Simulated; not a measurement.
# The valence band of LiPF6 as photoemission sees it, part 2 of 4

Aim: the valence spectrum of LiPF6 from He I to hard X-rays, and which orbitals make each feature.

DFT, PBEsol, plane-wave PAW, default files, scalar-relativistic (the session's first sound run).

So far: Set-up; The base run.

### 2. The base run (continued)

The intensity has structure finer than the step of the table below, so its rows give means over 1 eV, whole bins alone (the curve runs from -23.8 to 1.41 eV). Peaks (eV: height): P K-beta -21.4: 82.2, -5.4: 99.2; P K-beta, E along x -21.4: 82.3, -5.5: 97.1; P K-beta, E along y -21.4: 82.3, -5.5: 97.1; P K-beta, E along z -21.4: 82.1, -5.4: 104; P L2,3 -23.5: 61.5, -8.3: 99.8.

Shapes are the site's partial DOS without matrix elements, which overweights lines from ligand s bands. Intensity against emission energy less the core level's binding energy, zero at the valence-band maximum; means over each step; 7 of 9 lines; values in % of the unpolarised maximum:

```
emission energy less the core level's binding energy (eV)  P K-beta  P K-beta, E along x  P K-beta, E along y  P K-beta, E along z  P L2,3     F K  F K, E along x
                                                      -23      10.7                 10.7                 10.7                 10.6    31.3   0.479           0.483
                                                      -22      43.7                 43.7                 43.7                 43.6    4.52   0.349           0.354
                                                      -21      58.9                 59.0                 59.0                 58.8    1.64   0.482           0.491
                                                      -20      14.7                 14.8                 14.8                 14.7   0.804   0.196           0.199
                                                      -19      5.21                 5.22                 5.22                 5.20   0.484  0.0905          0.0913
                                                      -18      2.65                 2.65                 2.65                 2.64   0.336  0.0774          0.0777
                                                      -17      1.63                 1.63                 1.63                 1.63   0.257  0.0795          0.0796
                                                      -16      1.14                 1.14                 1.14                 1.14   0.214  0.0880          0.0880
                                                      -15     0.878                0.879                0.879                0.876   0.196   0.102           0.102
                                                      -14     0.736                0.737                0.737                0.734   0.197   0.123           0.123
                                                      -13     0.671                0.673                0.673                0.669   0.226   0.154           0.154
                                                      -12     0.671                0.673                0.673                0.668   0.302   0.205           0.204
                                                      -11     0.743                0.745                0.745                0.739   0.508   0.298           0.297
                                                      -10     0.928                0.932                0.932                0.920    1.28   0.545           0.540
                                                       -9      1.35                 1.36                 1.36                 1.34    15.7    2.88            2.83
                                                       -8      2.44                 2.47                 2.47                 2.39    46.9    6.64            6.58
                                                       -7      6.53                 6.68                 6.68                 6.23    2.23    1.99            1.97
                                                       -6      44.8                 46.1                 46.1                 42.2   0.673    14.9            14.6
                                                       -5      56.0                 54.5                 54.5                 59.0   0.379    21.3            21.6
                                                       -4      8.67                 8.57                 8.57                 8.89   0.291    18.3            18.7
                                                       -3      4.49                 4.44                 4.44                 4.61   0.424    53.3            52.8
                                                       -2      3.49                 3.44                 3.44                 3.57   0.194    27.4            27.6
                                                       -1      2.85                 2.70                 2.70                 3.16   0.295    72.7            73.4
                                                        0     0.954                0.923                0.923                 1.02   0.148    48.1            47.7
```

Window up to 16.1 eV. Shell moments, by row:

```
element  shell  occupied states an atom  centre of occupied part (eV)  rms width of occupied part (eV)  centre up to the window's top (eV)  rms width up to the window's top (eV)
      P     3s                   0.7626                        -16.18                            7.617                              -0.573                                   13.7
      P     3p                    1.813                        -13.84                            8.068                                4.04                                  13.99
      F     2s                    1.854                        -20.08                            4.246                              -17.98                                  8.999
      F     2p                    5.592                        -2.533                            2.669                               -1.78                                  4.214
     Li     2s                   0.2768                        -13.04                            9.044                               8.639                                  10.48
     Li    2p*                   0.4195                        -3.543                            1.831                                13.2                                  4.632
```

Shapes are the site's partial DOS without matrix elements, which overweights lines from ligand s bands. Emission peaks, by row:

```
               line  energy (eV)  height (%)
           P K-beta       -21.36       82.47
           P K-beta       -5.415         100
P K-beta, E along x       -21.36       82.55
P K-beta, E along x       -5.465       97.92
P K-beta, E along y       -21.36       82.55
P K-beta, E along y       -5.465       97.92
P K-beta, E along z       -21.36       82.31
P K-beta, E along z       -5.415       104.5
             P L2,3       -23.46       61.96
             P L2,3       -8.265         100
                F K       -8.265       11.47
                F K       -5.415       45.69
                F K       -3.365       57.63
                F K       -2.865       58.53
                F K      -0.9649       88.71
                F K      -0.1149         100
     F K, E along x       -8.265       11.37
     F K, E along x       -5.415        46.3
     F K, E along x       -3.415       57.48
     F K, E along x       -2.815       58.24
     F K, E along x       -1.115       92.18
     F K, E along x      -0.1149       98.62
     F K, E along y       -8.265       11.37
     F K, E along y       -5.415        46.3
     F K, E along y       -3.415       57.48
     F K, E along y       -2.815       58.24
     F K, E along y       -1.115       92.18
     F K, E along y      -0.1149       98.62
     F K, E along z       -8.315        11.7
     F K, E along z       -5.415       44.48
     F K, E along z       -3.315       58.53
     F K, E along z       -2.865       59.31
     F K, E along z      -0.8649       94.17
     F K, E along z     -0.06486       104.3
```

Table of broadened DOS, unweighted empty DOS by E, zero at the valence-band maximum; read off at these points:

E (eV), broadened DOS, unweighted empty DOS (states/eV/cell) and a bar:
```
     7.50       0.00 
     8.00       0.01 
     8.50       0.23 ##
     9.00       0.77 ######
     9.50       2.04 #################
     9.66       2.16 ##################
    10.00       0.93 ########
    10.50       0.01 
    11.00       0.00 
    11.50       0.10 #
    12.00       1.81 ###############
    12.50       2.21 ##################
    13.00       3.39 ############################
    13.16       3.62 ##############################
    13.50       3.37 ############################
    14.00       3.07 #########################
    14.50       3.41 ############################
    14.66       3.47 #############################
    15.00       2.89 ########################
```

ELF in the ac plane of the conventional cell at fractional y = 0.000, with atoms of P and F and Li within 0.2 Å of it. It is the smooth field of the valence electrons, not physical close to the nuclei.

Values, 24 rows by 14 columns, each cell a mean:
```
0.06 0.17 0.24 0.14 0.08 0.05 0.02 0.20 0.59 0.72 0.68 0.68 0.61 0.19
0.19 0.23 0.18 0.12 0.06 0.02 0.03 0.41 0.78 0.78 0.64 0.72 0.68 0.32
0.06 0.07 0.08 0.07 0.05 0.01 0.02 0.25 0.63 0.77 0.79 0.77 0.52 0.13
0.01 0.02 0.02 0.03 0.06 0.10 0.10 0.06 0.16 0.37 0.49 0.43 0.20 0.03
0.00 0.01 0.07 0.27 0.50 0.64 0.64 0.44 0.15 0.03 0.04 0.04 0.01 0.00
0.00 0.04 0.32 0.68 0.80 0.74 0.78 0.78 0.44 0.07 0.01 0.01 0.00 0.00
0.00 0.04 0.32 0.69 0.81 0.72 0.74 0.72 0.36 0.06 0.01 0.01 0.00 0.00
0.00 0.01 0.07 0.27 0.50 0.60 0.51 0.29 0.14 0.17 0.18 0.10 0.03 0.00
0.01 0.01 0.03 0.04 0.06 0.09 0.10 0.29 0.57 0.71 0.71 0.56 0.21 0.02
0.01 0.03 0.06 0.10 0.07 0.03 0.18 0.65 0.81 0.79 0.81 0.75 0.36 0.04
0.19 0.06 0.04 0.07 0.05 0.02 0.14 0.58 0.78 0.79 0.75 0.56 0.16 0.14
0.93 0.55 0.03 0.04 0.06 0.06 0.04 0.13 0.33 0.39 0.31 0.11 0.21 0.83
0.76 0.34 0.12 0.39 0.56 0.58 0.41 0.12 0.02 0.02 0.03 0.02 0.14 0.65
0.05 0.10 0.49 0.76 0.79 0.82 0.78 0.40 0.05 0.04 0.09 0.08 0.03 0.04
0.01 0.15 0.59 0.80 0.81 0.80 0.71 0.32 0.05 0.04 0.07 0.07 0.04 0.01
0.01 0.05 0.27 0.51 0.58 0.49 0.27 0.15 0.20 0.18 0.09 0.03 0.01 0.01
0.00 0.01 0.02 0.06 0.08 0.10 0.30 0.59 0.70 0.71 0.57 0.27 0.05 0.00
0.00 0.00 0.01 0.01 0.02 0.22 0.66 0.79 0.68 0.76 0.81 0.57 0.16 0.01
0.00 0.00 0.01 0.01 0.02 0.17 0.59 0.79 0.78 0.78 0.70 0.40 0.09 0.01
0.01 0.02 0.07 0.12 0.10 0.05 0.16 0.38 0.47 0.40 0.21 0.06 0.01 0.01
0.03 0.16 0.49 0.66 0.63 0.44 0.16 0.04 0.04 0.03 0.03 0.03 0.03 0.03
0.12 0.38 0.73 0.74 0.76 0.78 0.55 0.11 0.01 0.04 0.08 0.10 0.11 0.11
0.20 0.56 0.76 0.68 0.73 0.82 0.62 0.12 0.01 0.04 0.09 0.17 0.25 0.22
0.03 0.28 0.54 0.54 0.57 0.51 0.24 0.04 0.09 0.17 0.19 0.26 0.23 0.05
```
Columns run along a (4.8 Å), rows up along c (12.5 Å), edges of the conventional cell, whose origin can differ from the input's. Atoms in or near the plane, at fractional coordinates: P at (0.00, 0.00), F at (0.62, 0.26), F at (0.75, 0.93), F at (0.25, 0.07), F at (0.38, 0.74), Li at (0.00, 0.50).

Electrostatic potential energy in the ac plane of the conventional cell at fractional y = 0.000, with atoms of P and F and Li within 0.2 Å of it. With pseudopotentials it is smooth inside the atoms' cores, unlike the true potential.

Values in eV, 24 rows by 14 columns, each cell a mean:
```
-41 -37 -14   1   7   9  10  10   7  -7 -17 -17 -29 -41
-15  -7   1   6   8   9   9   9  -5 -34 -41 -36 -12 -12
  5   6   7   8   9   9   9   8   3 -17 -25 -14   3   5
  9   9   9   9   9   9   8   8   8   8   8   9   9   9
 10  10  10   9   6   1   3   7   8   9   9  10  10  10
 10  10  10   6 -19 -35 -32  -6   8   9   9  10  10  10
 10  10  10   5 -21 -36 -34  -9   7   8   9  10  10  10
 10  10  10   9   5  -2  -1   5   7   8   9  10  10  10
  9   9   9   9   8   7   6   6  -1  -8  -1   8   9   9
  7   8   8   9   9   8   8   3 -24 -35 -27   0   7   7
 -4   1   5   8   9   9   9   8  -7 -18 -11   3   3  -2
-29 -16   1   6   8   9  10  10   9   8   7   4  -7 -24
-22 -11   2   5   5   6   9  10  10   9   8   5  -4 -18
  2   4   5 -10 -29 -25  -2   8   9   9   8   7   6   3
  8   8   7 -11 -29 -27  -5   7   8   8   9   9   9   8
 10  10   9   8   3   3   5   6   7   8   9   9  10  10
 10  10  10   9   8   7   6  -5 -15  -9   5   9  10  10
 10  10  10  10   9   8   2 -30 -40 -35  -9   9  10  10
 10  10  10  10   9   9   6 -12 -25 -19   2   9  10  10
 10  10  10   9   9   9   8   8   7   8   9  10  10  10
  8   9   8   3   3   7   8   8   9   9   9   9   9   9
  2   3 -14 -33 -34 -15   7   9   9   9   8   7   5   3
-27 -19 -24 -39 -36 -16   7   9   9   8   6   1 -10 -25
-41 -40 -20  -7  -2   7   9  10   9   8   4  -7 -34 -41
```
Columns run along a (4.8 Å; values clipped at the 3rd and 97th percentile), rows up along c (12.5 Å), edges of the conventional cell, whose origin can differ from the input's. Atoms in or near the plane, at fractional coordinates: P at (0.00, 0.00), F at (0.62, 0.26), F at (0.75, 0.93), F at (0.25, 0.07), F at (0.38, 0.74), Li at (0.00, 0.50).

Valence density in the ac plane of the conventional cell at fractional y = 0.000, with atoms of P and F and Li within 0.2 Å of it. It is the smooth field of the valence electrons, not physical close to the nuclei.

Ten steps, logarithmic in the rise over the least value, from '_' (0.01 × 1e0 e/Å³) to '@' (9.83 × 1e0 e/Å³), each cell a mean:
```
::----::..____..--**##**++--
------::..____::++@@@@%%++==
..::::..______..==##%%**==::
________________..::--::..__
______..--====::..__________
____..==##@@%%++::__________
____..==##@@%%**::..________
______::==++==--::::..______
________......--++**++--..__
____......__..==##@@##++::__
--..________..--++##**--..::
%%**..________..::::::..--%%
##==..::----::..________::**
....--**%%##++::..__......__
__..--**%%%%++::..__....____
____..--====--::::::..______
________....--++##**==..____
__________..==%%@@@@**::____
__________..--**%%##==::____
____________..::--::..______
__..--====--..________....__
::--**@@@@**--..____..::::::
--++##@@@@##--..____..------
::==++++++--..__....::----::
```
Columns run along a (4.8 Å), rows up along c (12.5 Å), edges of the conventional cell, whose origin can differ from the input's. Atoms in or near the plane, at fractional coordinates: P at (0.00, 0.00), F at (0.62, 0.26), F at (0.75, 0.93), F at (0.25, 0.07), F at (0.38, 0.74), Li at (0.00, 0.50).

The spectra weight each projected shell by its atomic cross section (Dirac–Hartree–Slater) and angular factor, for unpolarised light with the analyser at 90° from the beam. Broadening, on top of any smearing of the DOS itself: a Gaussian of 0.3 eV and a Lorentzian of 0.2 eV plus 0.03 times the binding energy (full widths), Fermi edge at 300 K. Curves are cut 10 eV under the photon energy, above any shell that the free atom's threshold puts out of reach, or at the lower edge of the window: 23.8 eV at 60 eV, 23.8 eV at 250 eV, 23.8 eV at 1486.7 eV and 23.8 eV at 8047.8 eV. A star in tables and legends marks shells that hold the states left over by the projection (0.9 % of the filled ones), a stand-in for orbitals that the files don't project on. Dipole terms alone, which is rough above 3 keV; no background, satellites or final-state effects.

How the area divides among the shells (%):

```
shell  60 eV  250 eV  1486.7 eV  8047.8 eV
 P 3s    0.3     0.8        2.6        4.9
 P 3p    0.7     1.5        1.3        0.4
 F 2s    9.9    38.4       78.7       91.1
 F 2p   89.0    59.3       17.4        3.5
```

Cross sections used, in Mb an electron:

```
shell  60 eV  250 eV  1486.7 eV  8047.8 eV
 P 3s   0.18   0.023     7.5e-4     1.1e-5
 P 3p   0.17   0.019     1.6e-4     4.8e-7
 F 2s   0.35   0.074     0.0014     1.2e-5
 F 2p    1.1   0.039     1.3e-4     2.1e-7
```

At this lattice the functional leaves a pressure of 3.1 GPa, which widens the bands against the functional's own equilibrium.

Measured cost of this study's runs, whether or not they are used above (LiPF6, 8 atoms, k-mesh 6×6×6, dense mesh 10×10×10), all on 2 threads of Arm Neoverse V1, shared host:

| run | level | cutoff | runs | wall time |
| --- | --- | --- | --- | --- |
| SCF, bands and DOS | PBEsol | 420 eV | 1 | 25 s |
| SCF, bands and DOS | r2SCAN | 500 eV | 1 | 44 s |
| SCF, bands and DOS | LDA | 420 eV | 1 | 25 s |
| SCF and DOS (altered settings) | PBEsol | 420 eV | 2 | 19 s each |

[end of part 2 of 4]

[Logs are printed without paths, hosts, clocks, repeated set-up lines and the standing remarks that a program may print on its own settings, such as how far it seeks lower states.]

[Hosts, paths, dates, database ids (printed as entryN), source tags and the programs' standing remarks are cut or masked in the printed files.]

[Maps of the electrostatic potential energy from the program leave out the sawtooth potential of an applied field or a dipole correction, so their vacuum need not be flat; work functions include it.]

[Peak lists hold at most the 14 tallest peaks of each spectrum; further lines can be left out.]
